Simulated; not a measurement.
# S_F in K2TiF6 (P-3m1), charge 0, part 3 of 3

Wanted: the geometry of S_F at charge 0 in K2TiF6 (P-3m1), and the states that it brings. We take a cell of 54 host atoms with 1 F taken out and 1 S put in.

Plane-wave PAW DFT, PBEsol; relaxation and single points of a defect supercell.

So far. Step 3 (Single point): Under PBEsol at the first k-point of a 2×2×2 shifted mesh, the highest filled state is spin down, spread over 2 of 54 atoms, and the lowest empty one, 0.67 eV above it, is spin down, spread over 2 of 54 atoms.

### 3. Single point (continued)

Level of this step: plane-wave PAW DFT, PBEsol; single point of a neutral defect supercell on the structure relaxed with PBEsol.

ELF in the bc plane at fractional x = 0.667, through the centre, with atoms of K and Ti and S and F within 0.45 Å of it. It is the smooth field of the valence electrons, not physical close to the nuclei.

Ten even steps from '_' (0.00) to '@' (0.89), each cell a mean:
```
**==..________--**==**====%%%%##--__________________--**
@@@@**..______..--++----####%%@@**..______________==%%@@
%%@@@@--____________..++%%**##%%##::____________..##@@@@
##@@@@==______________==%%%%@@%%++______________..##@@%%
@@@@##::______________..==**##==..__....________..**@@@@
%%**::__....______________....__..++%%%%**::______::**%%
::....==##**==..______________..**@@@@@@@@##::________::
__..**%%%%%%##--______________::%%@@%%##@@%%--__________
__--##%%**##%%--______________::%%@@%%%%@@%%--__________
__::##%%%%%%**--==++--__________++%%@@@@@@**..__________
__..==##%%**--++++==**::____..__..--**##++::____________
______::--....++--..**--..==++==::____..________________
**==..________==******--**%%%%%%**--______________..--**
@@@@**..______..::::::**@@@@##%%%%##::____________==%%@@
%%@@%%--____________==%%@@++..++@@%%--__________..##@@@@
##@@@@==____________++%%%%==..**@@@@--__________..##@@%%
@@@@%%::____________--##%%%%%%@@@@##::__________..**@@@@
%%##--____..__________--**%%@@@@##::__....________--**%%
::..__::++**==::________..--++==..::++####++..______..::
____--##@@@@%%++..______________::##@@@@@@@@++__________
__..++%%%%##%%**..______________++@@@@##%%@@**__________
__..++%%%%##%%==::--::__________++@@@@##@@@@**__________
____--##%%%%++--******--________::##@@@@@@%%==__________
______::==--..==++__==++..::--..__::**##**--____________
```
Columns run along b (9.9 Å), rows up along c (9.3 Å). Atoms in or near the plane, at fractional coordinates: K at (0.00, 0.35), K at (0.69, 0.12), Ti at (0.33, 0.00), S at (0.50, 0.36), F at (0.18, 0.12), K at (0.00, 0.85), K at (0.67, 0.66), Ti at (0.32, 0.52), F at (0.49, 0.90), F at (0.15, 0.63).

### 4. One more run at this charge

The same structure is run with another model, to see what that does to the forces and levels; the change is named below.

Contents of q0_M1.try2/input.yaml:

```yaml
crystal:
  lattice:
    - [8.56710112, 4.94621814, 0.0]
    - [-8.56710112, 4.94621814, 0.0]
    - [0.0, 0.0, 9.27079506]
  atoms:
    - { symbol: K, position: [0.01650656, 0.6758212, 0.34342467] }
    - { symbol: K, position: [0.3117983, 0.32574672, 0.3497173] }
[... 9 atom lines left out ...]
    - { symbol: F, position: [0.8256591, 0.31258466, 0.41515845] }
[... 2 atom lines left out ...]
    - { symbol: S, position: [0.66361585, 0.50331611, 0.362563] }
[... 1 atom line left out ...]
    - { symbol: F, position: [0.51159975, 0.1672146, 0.39592739] }
    - { symbol: F, position: [0.8405821, 0.84591569, 0.38438398] }
[... 2 atom lines left out ...]
    - { symbol: F, position: [0.83971062, 0.4893264, 0.10355212] }
[... 1 atom line left out ...]
    - { symbol: F, position: [0.51990629, 0.33509984, 0.12600288] }
[... 9 atom lines left out ...]
    - { symbol: K, position: [0.66329045, 0.66873459, 0.66204279] }
[... 2 atom lines left out ...]
    - { symbol: Ti, position: [0.66357226, 0.31661053, 0.51899483] }
[... 11 atom lines left out ...]
    - { symbol: F, position: [0.81367375, 0.4861068, 0.62423096] }
[... 1 atom line left out ...]
    - { symbol: F, position: [0.50475587, 0.31122028, 0.63322501] }
[... 3 atom lines left out ...]
    - { symbol: F, position: [0.65728472, 0.15337043, 0.62865712] }
  host:
    repeats: [1, 1, 2]
    atoms:
      - { symbol: K, position: [0.0, 0.66666667, 0.69981209] }
      - { symbol: K, position: [0.33333333, 0.33333333, 0.69981209] }
      # ... 25 more atoms of the perfect host
basis:
  ecutwfc: 420
  xc_grid: 1
hamiltonian:
  xc: pbe
kpoints:
  mp_grid: { grid: [1, 1, 1] }
magnetization:
  spin_polarized: true
  initial_magnetization: 1
  spin_locking: { lock_magnetization: hard }
scf:
  occupations: { method: fixed }
  max_iter: 80
output:
  forces: true
  eigenvalues: true
  charged_corrections:
    epsilon: [2.35, 2.35, 2.3]
    static_epsilon: [9.46, 9.46, 10.69]
    defect_position: [0.666667, 0.491753, 0.38615]
```

On the command line:

```console
$ dft run input.yaml --threads 4 --pin off --max-ram 6594MiB --backend cpu --events-out ev --progress --plain --runs-dir out
```

Numbers of over 12 decimals in the logs are rounded to 6 here.

The program printed:

```text
[...]
Crystal: 54 atoms, lattice volume = 785.695 Å³
Basis set: ecut = 420 eV, 15427 PW (Γ)
Bands: 270, of which v1, the nominal top of the filled ones, is band 216 counted from 1 (215 counted from 0)
Symmetry: 1 space group operations
[...]
k-points: 1
[...]
Starting moments: Σ|m| = 1 μB on 54 of 54 sites
[...]
SCF iter   1: F=—  HF=-62763.032202 eV  |F-HF|=—  |Δ(HF+E_count)|=         —  Δρ=7.82e-2 (↑7.50e-2 ↓7.82e-2)  dr2=2.10e2  dr2_m=2.50e-1  M=1.000 μB ∫|m|=1.073 μB  β_m=0.30  ethr=3.10e-3  ⟨swp⟩=4.0  Hψ=1918  notcnv=0  defer=102
[...]
SCF iter  16: F=-62718.846227 eV  HF=-62718.846227 eV  |F-HF|=4.59e-8  |Δ(HF+E_count)|=   2.60e-8  Δρ=1.49e-6 (↑1.45e-6 ↓1.49e-6)  dr2=7.12e-8  dr2_m=1.18e-10  M=1.000 μB ∫|m|=1.105 μB  ethr=2.32e-11  ⟨swp⟩=14.0  Hψ=2945  notcnv=0
SCF 1 converged in 16 iterations: F = -62718.846227 eV  dr2 = 7.12e-8
[...]
SCF converged after 16 iterations
[...]
Magnetization: 1.0000 μB (216.0000 up, 215.0000 down)
Absolute magnetization: 1.1049 μB (∫|ρ↑−ρ↓|, with the PAW one-centre terms)
[...]
Per-site moments (μB) at R_I (Å): [(0.000929321, 1.106861), (0.00127908, 1.115184), (5.005957211431204e-5, 1.128172), [... 51 left out ...]
Free energy (F): -62718.846227 eV
[...]
Internal energy: -62718.846227 eV  (E = F + TS)
E sigma→0 (E₀):  -62718.846227 eV
Fermi energy:    4.430478 (↑ 4.143019, ↓ 4.430478) eV
[...]
--- Forces (eV/Å), atoms counted from 1 ---
  atom   1  K     -0.00827631    -0.02967452     0.00893272
  atom   2  K      0.03047868     0.01809286    -0.00558814
  [... 9 atoms left out ...]
  atom  12  F      0.17819505     0.14243904    -0.16878928
  [... 2 atoms left out ...]
  atom  15  S     -0.08941025     0.05909576     0.00175207
  [... 1 atom left out ...]
  atom  17  F     -0.02053909    -0.22739639    -0.16131939
  atom  18  F     -0.01119720    -0.21343832    -0.16721205
  [... 4 atoms left out ...]
  atom  23  F     -0.19276010    -0.13512180     0.10314487
  [... 12 atoms left out ...]
  atom  36  Ti    -0.09185987     0.05350541    -0.05920600
  [... 11 atoms left out ...]
  atom  48  F     -0.00221400     0.24615599     0.14535081
  [... 1 atom left out ...]
  atom  50  F     -0.21526363    -0.09854559     0.12279264
  [... 4 atoms left out ...]
  max |Σ_I F_I| component: 3.98e-3 eV/Å
--- Band table (eV) ---
[...]
```

Wall time 16 s (4 threads of Arm Neoverse V2, shared host); peak memory 1.4 GiB.

The change under test: basis.xc_grid = 1 (was 2) and hamiltonian.xc = "pbe" (was "pbesol"). Keys that steer the run, such as step limits, occupations and the start, can differ too, as the input shows.

With another functional, other potentials or another cell content the total energies don't compare. The largest force component is 0.252 eV/Å, against 0.014 at the end of the first run.

### 5. Summary of results

| Property | Result |
| --- | --- |
| charge | 0 |
| total moment | 1.00 μB, locked in the input |
| energy gained in the first finished relaxation of this state as set up | 4.09 eV, from the randomly displaced start |
| largest displacement from the ideal sites | 0.40 Å |
| neighbours of S15 | Ti 2.35, F 2.69, F 2.89, F 2.90, K 2.93, F 2.94 Å |
| move of S15 off its site | 0.28 Å |
| highest filled state at the first k-point | spin down, spread over 2 of 54 atoms |
| lowest empty state at the first k-point | 0.67 eV above it, spin down, spread over 2 of 54 atoms |
| largest moment in an atom's sphere | 0.53 μB on S15 |
| largest contact hyperfine coupling | 197 MHz (19F, F23) |

**Reading.** At charge 0 the cell relaxes by 4.09 eV from its start (a figure that depends in part on that start) in its first finished relaxation; after the last one (PBEsol) atoms stand up to 0.40 Å from the ideal sites; at the first k-point the highest filled state is spread over 2 of 54 atoms and the lowest empty one lies 0.67 eV above it. The energy fell by 4.089 eV from the randomly displaced start; against the sites as typed, K6 ends farthest off, by 0.40 Å, once the mean shift is taken out. Limits: PBEsol makes the gap too small and tends to spread out bound carriers.

[Logs are printed without paths, hosts, clocks, repeated set-up lines and the standing remarks that a program may print on its own settings, such as how far it seeks lower states.]

[Hosts, paths, dates, database ids (printed as entryN), source tags and the programs' standing remarks are cut or masked in the printed files.]

[A defect's name tells the site on which it was built; relaxed atoms can leave that site.]

[For some hosts the program warned that the k-mesh of the response run may be too coarse for force constants and the static dielectric constant; such warnings are not shown here.]
